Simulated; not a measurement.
# Heat capacity at 100 K and zero-point energy of TiRe from three phonon edge frequencies

## What I want to check

I have a full phonon calculation for TiRe in the cubic CsCl-type structure. Its heat capacity enters a cryogenic heat balance, and its zero-point energy enters any comparison of stability with a competing phase. Both come out of a sum over thousands of modes, where a slip in normalisation is easily missed. I therefore want to know what the three frequencies bounding the gap and the spectrum give by hand.

The edges are $\tilde\nu_a$, the top of the acoustic branches, and $\tilde\nu_1$ and $\tilde\nu_2$, the bottom and top of the optical ones. The last two frequencies in the table don't enter the estimate; I keep them for judging it afterwards.

| quantity | symbol | value | unit | origin |
| --- | --- | --- | --- | --- |
| top of the acoustic branches | $\tilde\nu_a$ | 167.6 | cm⁻¹ | computed [1] |
| bottom of the optical branches | $\tilde\nu_1$ | 194.3 | cm⁻¹ | computed [1] |
| top of the optical branches | $\tilde\nu_2$ | 338.0 | cm⁻¹ | computed [1] |
| temperature | $T$ | 100 | K | chosen condition |
| highest second-lowest frequency over the computed wavevectors (about the top of the transverse acoustic branches) | $\tilde\nu_{TA}$ | 140.5 | cm⁻¹ | computed [1] |
| arithmetic mean frequency of the whole spectrum | $\langle\tilde\nu\rangle$ | 201.7 | cm⁻¹ | computed [1] |

[1] Computed: unnamed code, DFT PBEsol, scalar-relativistic, plane waves, PAW; PAW set soft_1.

Constants: $hc/k_B$ = 1.4388 K per cm⁻¹; $R$ = 8.3145 J/(mol K); 0.12398 meV per cm⁻¹.

The frequencies are computed, by the run below. Its starting structure came from the Crystallography Open Database.

The runs behind the computed values (settings):

| task | program | k mesh | q mesh or supercell | cutoff | occupations | volume an atom (Å³) | gap on the mesh (eV) |
| --- | --- | --- | --- | --- | --- | --- | --- |
| phonons by linear response | unnamed code | 16×16×16 | 4×4×4 | 420 eV | methfessel-paxton 0.2 eV | 14.652 | none |

## Splitting the spectrum

In the harmonic approximation, a mode of wavenumber $\tilde\nu$ contributes to the heat capacity

$$c(t)=k_B\,\frac{t^2e^t}{(e^t-1)^2},\qquad t=\frac{hc\,\tilde\nu}{k_BT}.$$

Two atoms in the cell give three acoustic and three optical branches. Each group holds half the modes, so each can contribute at most $3R/2$ per mole of atoms.

For the acoustic half I assume a Debye spectrum, with a density of modes proportional to $\tilde\nu^2$, cut off at $\tilde\nu_a$. This replaces three different branches by one average shape. With the density normalised to one,

$$C_a=\frac{3R}{2}\,\frac{3I}{x_a^3},\qquad I=\int_0^{x_a}\frac{t^4e^t}{(e^t-1)^2}\,dt,\qquad x_a=\frac{hc\,\tilde\nu_a}{k_BT}.$$

For small $x_a$ the integrand tends to $t^2$, so $I\to x_a^3/3$ and $C_a\to 3R/2$, as it must.

For the optical half I put all modes at one Einstein frequency $\tilde\nu_E$. To place it I borrow a rough rule from ionic crystals: two transverse branches at the lower edge, one longitudinal branch at the upper. This is the least secure step.

## Heat capacity

The reduced acoustic cut-off is

$$x_a=\frac{1.4388\times167.6}{100}=2.411.$$

I evaluate the integral by Simpson's rule with eight equal intervals.

Integrand t⁴eᵗ/(eᵗ − 1)² at 9 even points from 0 to the upper limit (arithmetic):

| t | integrand | Simpson weight |
| --- | --- | --- |
| 0 | 0 | 1 |
| 0.3014 | 0.09014 | 4 |
| 0.6028 | 0.3525 | 2 |
| 0.9041 | 0.7640 | 4 |
| 1.206 | 1.289 | 2 |
| 1.507 | 1.886 | 4 |
| 1.808 | 2.508 | 2 |
| 2.110 | 3.111 | 4 |
| 2.411 | 3.659 | 1 |

A third of the step, $x_a/24$, times the weighted sum of the integrand gives $I=3.552$. Then

$$C_a=1.5\times8.3145\times\frac{3\times3.552}{2.411^3}=9.483\ \text{J/(mol K)}.$$

For the optical half,

$$\tilde\nu_E=\frac{2\tilde\nu_1+\tilde\nu_2}{3}=\frac{2\times194.3+338.0}{3}=242.2\ \text{cm}^{-1},$$

$$x_E=\frac{1.4388\times242.2}{100}=3.485,\qquad e^{x_E}=32.62,$$

$$C_o=\frac{3R}{2}\frac{x_E^2e^{x_E}}{(e^{x_E}-1)^2}=1.5\times8.3145\times\frac{3.485^2\times32.62}{31.62^2}=4.942\ \text{J/(mol K)}.$$

The sum is

$$C_V=9.483+4.942=14.43\ \text{J/(mol K)}.$$

The optical modes already supply about a third of this while the acoustic ones are still short of their limit, so I expect no shoulder near $3R/2$ in the heat-capacity curve.

## Zero-point energy

Each mode holds $\tfrac12hc\tilde\nu$. The mean frequency of a Debye spectrum is three quarters of its cut-off, and each atom has $3/2$ acoustic and $3/2$ optical modes. Hence

$$Z=\frac32\,hc\left(\frac38\tilde\nu_a+\frac12\tilde\nu_E\right)$$

$$Z=1.5\times0.12398\times\left(\frac38\times167.6+\frac{242.2}{2}\right)=34.21\ \text{meV per atom}.$$

## Against the full sum

| quantity | estimate | reference | unit | estimate less reference |
| --- | --- | --- | --- | --- |
| heat capacity at 100 K, against the sum over the full harmonic spectrum | 14.43 | 13.40 (a) | J/(mol K) | +1.0 (+7.7 %) |
| zero-point energy an atom, against the sum over the full harmonic spectrum | 34.21 | 37.52 (a) | meV | −3.3 (−8.8 %) |

(a) Full calculation, as in [1].

The reference sums over the full harmonic spectrum of the same calculation. The comparison therefore tests the reduction to three frequencies, not the density functional. The normalisation passes, but the misses are too large for rounding. The heat capacity is too high and the zero-point energy too low, so both say that my model spectrum is too soft.

The mean frequency shows where. The bracket in the formula for $Z$ is the mean of my model spectrum, about 184 cm⁻¹, against 201.7 cm⁻¹ for the full one. The shortfall is about 18 cm⁻¹. If one half of the modes had to make it up alone, its own mean would have to rise by twice that, about 36 cm⁻¹.

The acoustic half can't do this. Its Debye mean lies a quarter of $\tilde\nu_a$, or 42 cm⁻¹, below the acoustic top. Two of the three branches stay at least 27 cm⁻¹ below that top, as $\tilde\nu_{TA}$ shows, so the true acoustic mean is at least 18 cm⁻¹ below it. That leaves room for a rise of 24 cm⁻¹ at the very most, and only if every branch were flat at its maximum. The optical mean must therefore lie at least 12 cm⁻¹ above my $\tilde\nu_E$.

The full calculation puts practically the whole shortfall in the optical half. Its acoustic mean almost coincides with the Debye value: the low transverse branches pull that mean down, and the flattening of the branches near the zone boundary raises it by about as much.

A rise of 36 cm⁻¹ in $\tilde\nu_E$, about 15 %, would also repair the heat capacity. Differentiating the Einstein formula gives

$$\frac{d\ln C_o}{d\ln x_E}=2-x_E\coth\frac{x_E}{2}\approx-1.7,$$

so $C_o$ would drop by about a quarter, roughly 1.2 J/(mol K). That is close to the miss.

The two-to-one rule fails because it takes one part of the spectrum for the whole. In the full calculation two transverse optical modes do lie at the lower edge and the longitudinal one at the upper, but only near the zone boundary along the cube axes. Over most of the zone the optical modes lie far above the lower edge. At the zone centre all three coincide, because TiRe is a cubic metal: its conduction electrons screen the long-range electric field that lifts the longitudinal mode in an ionic crystal.

## Rule of thumb

For a metallic cubic crystal with two atoms in the cell and a phonon gap, I would put the Einstein frequency midway between the optical edges. In TiRe this raises it by a sixth of the optical width, about 24 cm⁻¹. It removes about 2 meV of the miss in $Z$ and about 0.8 J/(mol K) of the miss in $C_V$, leaving both within a few percent.

One compound supports this, and I chose the midpoint after seeing the miss. It will fail where the optical modes crowd towards one edge. At temperatures well below 100 K the heat capacity depends on the sound velocities, which the edges don't fix. A measured heat capacity would also contain the electronic part and the effect of thermal expansion, both absent from the estimate and from the full harmonic sum.

Measured cost of this study's runs, whether or not they are used above (PBEsol, TiRe, 2 atoms, cutoff 420 eV), all on 4 threads of Arm Neoverse N1, shared host:

| run | k-mesh | q-mesh | wall time |
| --- | --- | --- | --- |
| cell relaxation | 14×14×14 | – | 7.6 s |
| cell relaxation | 16×16×16 | – | 9.3 s |
| DFPT phonons | 16×16×16 | 4×4×4 | 15 min |
